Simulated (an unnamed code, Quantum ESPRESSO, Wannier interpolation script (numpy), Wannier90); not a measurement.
# Turning the moments of Fe, part 2 of 2

Aim: see how the Hall vector of Fe follows the direction of the moments.

unnamed code; PBEsol, plane waves, spinors with spin–orbit coupling; Wannier interpolation.

So far. Step 4 (Berry-phase sums): On the meshes from coarse to fine the spin Hall component z:xy at 300 K reads 74, 66 and 85 (hbar/e) S/cm. The last step changes it by about 22 %, so the sum is not converged. Step 5 (Self-consistent run, the unnamed code): The run ends ferromagnetic, in the typed pattern.

The database entry behind the starting cell differs from later determinations by our own check (an axis about 0.7 % long against later determinations), so it need not match the best structure at ambient conditions.

### Step 7. Sums over the zone

Level of this step: Wannier interpolation of PBEsol plane-wave DFT on spinors with spin-orbit coupling, norm-conserving fully relativistic potentials; rigid bands, intrinsic parts; majority spin along the axis (Wannier interpolation script (numpy)).

The script again builds its own model from the overlaps and sums it.

File berry.in:

```
seed = w
model = projections
fermi_energy = 17.10912
temperature = 300
threads = 2
electrons = 8
moments = 1.293 1.293 1.293
meshes = 35 35 35  70 70 70  105 105 105
reduce_mesh = true
outer_window = 8.8 61.87
frozen_window = 8.8 20.11
subspace_iterations = 15
spread_steps = 150
start = atomic
broadening = 0.1
plane = -0.5 -0.5 -0.0  1 0 0  0 1 0
plane_points = 61
node_window = 0.2
node_mesh = 14
tight_binding_limit = true
bands_file = bands.tsv
path = 0 0 0  0.5 -0.5 0.5  -0 0 0.5  0 0 0  0.25 0.25 0.25  0.5 -0.5 0.5
check_window = 1.5
```

The run is started by

```bash
$ python berry.py berry.in
```

Log:

```text
Wannier interpolation of Berry-phase quantities

 bands 44, functions 18, k-points 343 (7 7 7), neighbours 12
 states in the outer window: 28 to 35; frozen: 10 to 12
 subspace: Omega_I = 10.7609 A^2 after 15 iterations; least singular value of the projections 7.73e-02; spread descent 15 steps; share on the trial orbitals 0.9907
 total spread 17.5039 A^2
   n      centre (A)                     spread (A^2)
   1    0.0000    0.0000    0.0000     1.4075
   2    0.0000    0.0000    0.0000     1.4292
   3    0.0000    0.0000    0.0000     1.6193
   4    0.0000    0.0000    0.0000     1.6500
   5    0.0000    0.0000    0.0000     1.6193
   6    0.0000    0.0000    0.0000     1.6500
[...]
sums are averaged over 12 operations of the point group (6 with time reversal)
 Fermi level of the model for 8 electrons at 300 K: 17.1002 eV (-9 meV from the typed one)

 bands on the path within 1.5 eV of the Fermi level: miss against the run's own, r.m.s. 7.1 meV, largest 26 meV (695 levels)
 model ready after 12 s

 anomalous Hall conductivity at the Fermi level (S/cm)
   mesh            T = 0: yz          zx          xy    |  T: yz          zx          xy       seconds   points summed
   35   35   35       -419.5      -419.5      -419.5  |      -421.7      -421.7      -421.7       9.9     42875
   70   70   70       -445.9      -445.9      -445.9  |      -472.9      -472.9      -472.9       9.1     39788
  105  105  105       -470.4      -470.4      -470.4  |      -486.8      -486.8      -486.8      26.5    117992
 mesh 35 35 35: spin Hall z:xy x:yz y:zx     418.7     418.7     418.7; orbital    2162.4    2162.4    2162.4; Nernst  -0.064  -0.064  -0.064
 mesh 70 70 70: spin Hall z:xy x:yz y:zx     382.8     382.8     382.8; orbital    2296.3    2296.3    2296.3; Nernst  -0.764  -0.764  -0.764
 mesh 105 105 105: spin Hall z:xy x:yz y:zx     510.7     510.7     510.7; orbital    2231.0    2231.0    2231.0; Nernst  -0.010  -0.010  -0.010
 without the off-diagonal position elements, mesh 70 70 70, at T:      -470.1      -470.1      -470.1
 largest part removed by the averaging on the shifted mesh 35 35 35 (noise of model and mesh): ahc 33, shc 62, ohc 93

 at the Fermi level, T = 300 K: states below 8.000, density of states 1.123 /eV a cell
 anomalous Nernst conductivity yz zx xy (A/(m K)):    -0.010    -0.010    -0.010
 plasma energies xx yy zz (eV):    6.157    6.157    6.157
 spin moment of the model (muB):    1.336    1.336    1.336
 orbital moment about the atoms (muB):   0.0321   0.0321   0.0321
 spin Hall conductivity ((hbar/e) S/cm); rows current, columns field
   x         0.0     -178.5      178.5
           198.7        8.9      510.7
          -198.7     -510.7       -8.9
   y        -8.9     -198.7     -510.7
           178.5        0.0     -178.5
           510.7      198.7        8.9
   z         8.9      510.7      198.7
          -510.7       -8.9     -198.7
          -178.5      178.5        0.0
 orbital (atom-centred) Hall conductivity ((hbar/e) S/cm); rows current, columns field
   x         0.0       -2.5        2.5
           -20.3       -9.3     2231.0
            20.3    -2231.0        9.3
   y         9.3       20.3    -2231.0
             2.5        0.0       -2.5
          2231.0      -20.3       -9.3
   z        -9.3     2231.0      -20.3
         -2231.0        9.3       20.3
            -2.5        2.5        0.0
[...]
curvature map on 61 x 61 points: largest |Omega| x y z (A^2)       17.7       17.7       20.6

 touching points of neighbouring bands within 0.2 eV: 6 found (3 s; the search isn't exhaustive)
    k (fractional)              lower band  E-EF (eV)  Chern number
   0.0108   0.0108   0.0108        9      -0.057 line or unresolved
  -0.4893  -0.4893  -0.4894        5      -0.005 line or unresolved
  -0.0366  -0.0366   0.0581        8      -0.096 line or unresolved
   0.0581  -0.0366  -0.0366        8      -0.096 line or unresolved
  -0.0366   0.0581  -0.0366        8      -0.096 line or unresolved
  -0.0108  -0.0108  -0.0108        9      -0.057 line or unresolved

 done after 67 s
```

Run time: 67 s. Hardware: 2 threads of Arm Neoverse V2, shared host; peak memory 0.63 GiB; 2 min of CPU time.

The model follows the run's bands within 1.5 eV of the Fermi energy to 7.1 meV r.m.s. and 26 meV at worst, inside the 50 and 400 meV that were set as limits.

On the meshes from coarse to fine the Hall conductivity along the spin axis at 300 K reads -730, -819 and -843 S/cm. The last step changes it by about 3 %.

T = 300 K, mesh [105, 105, 105]. Anomalous Hall conductivity, yz = zx = xy against shift of the Fermi energy, zero at the neutral filling:

| shift of the Fermi energy (eV) | anomalous Hall conductivity, yz = zx = xy (S/cm) |
| --- | --- |
| -1.50 | 154 |
| -1.40 | 299 |
| -1.30 | 330 |
| -1.20 | -140 |
| -1.10 | -272 |
| -1.00 | -158 |
| -0.90 | -404 |
| -0.80 | 127 |
| -0.65 | 131 |
| -0.55 | 199 |
| -0.45 | -58.7 |
| -0.35 | -234 |
| -0.25 | -274 |
| -0.15 | -445 |
| -0.05 | -520 |
| 0.00 | -487 |
| 0.05 | -511 |
| 0.15 | -454 |
| 0.25 | -356 |
| 0.35 | -297 |
| 0.45 | -242 |
| 0.55 | -247 |
| 0.65 | -242 |
| 0.80 | -225 |
| 0.90 | -215 |
| 1.00 | -208 |
| 1.10 | -206 |
| 1.20 | -212 |
| 1.30 | -227 |
| 1.40 | -252 |
| 1.50 | -283 |

### Step 8. Trends

| run | Hall conductivity along the spin axis (S/cm) | miss along the path near the Fermi energy, r.m.s. (eV) | Hall vector (S/cm) |
| --- | --- | --- | --- |
| spin along (0.00, 0.00, 1.00) | -756 | 0.00700 | (0, 0, -756) |
| spin along (0.58, 0.58, 0.58) | -843 | 0.00707 | (-487, -487, -487) |

### Step 9. What came out

```
Hall conductivity along the spin axis, spin along (0.00, 0.00, 1.00) : -756 S/cm, in doubt
Hall conductivity along the spin axis, spin along (0.58, 0.58, 0.58) : -843 S/cm
```

In words: The part along the spin axis is -756 and -843 S/cm for the axes in turn; the spread, 87, is no larger than the last mesh step of the sums (90), so no anisotropy is resolved. In doubt for spin along (0.00, 0.00, 1.00): the Hall value (not converged in the mesh) and the spin Hall value (not converged in the mesh; on the coarsest mesh the averaging over the point group removed a part that isn't small against it). The key l_leaves_out is set in some of the runs alone, so the orbital Hall values in their logs rest on different operators. Some of the Wannier steps also ran the program's own minimisation, which isn't used in the sums. The free energies of the axes agree within 0.05 meV a cell, too close to name an easy axis. Only the intrinsic part is computed; wherever there are carriers, scattering adds side-jump and skew parts of either sign. The typed magnetic state was kept.

Computed beside measured (counted along the magnetisation):

| run | computed (S/cm) | measured | ratio |
| --- | --- | --- | --- |
| spin along (0.00, 0.00, 1.00) | 756 | 1032 | 0.73 |
| spin along (0.58, 0.58, 0.58) | 843 | 1032 | 0.82 |

**Verdict.** The last run gives 0.82 of the measured value, fair agreement. The cited paper computes 753 S/cm itself, close to the value here, so the miss is not peculiar to this run. The direction of the moments in the measurement isn't matched here. Measured values hold side-jump and skew-scattering parts, disorder and temperature, and differ between samples; the intrinsic part is sensitive to where the functional puts states near the Fermi energy.

[Logs and program files are shortened in this print: banners, set-up blocks, solver, clock and traceback lines can be left out without a mark of their own.]

[Logs are printed without paths, hosts, clocks, repeated set-up lines and the standing remarks that a program may print on its own settings, such as how far it seeks lower states.]

[Hosts, paths, dates, database ids (printed as entryN), source tags and the programs' standing remarks are cut or masked in the printed files.]

[Where a cell is said to come from a database of computed structures, the database is the Materials Project.]

[Lattice constants of own cells that a recipe calls measured were typed without a cited source.]

[This study's Quantum ESPRESSO runs used version 7.5.]
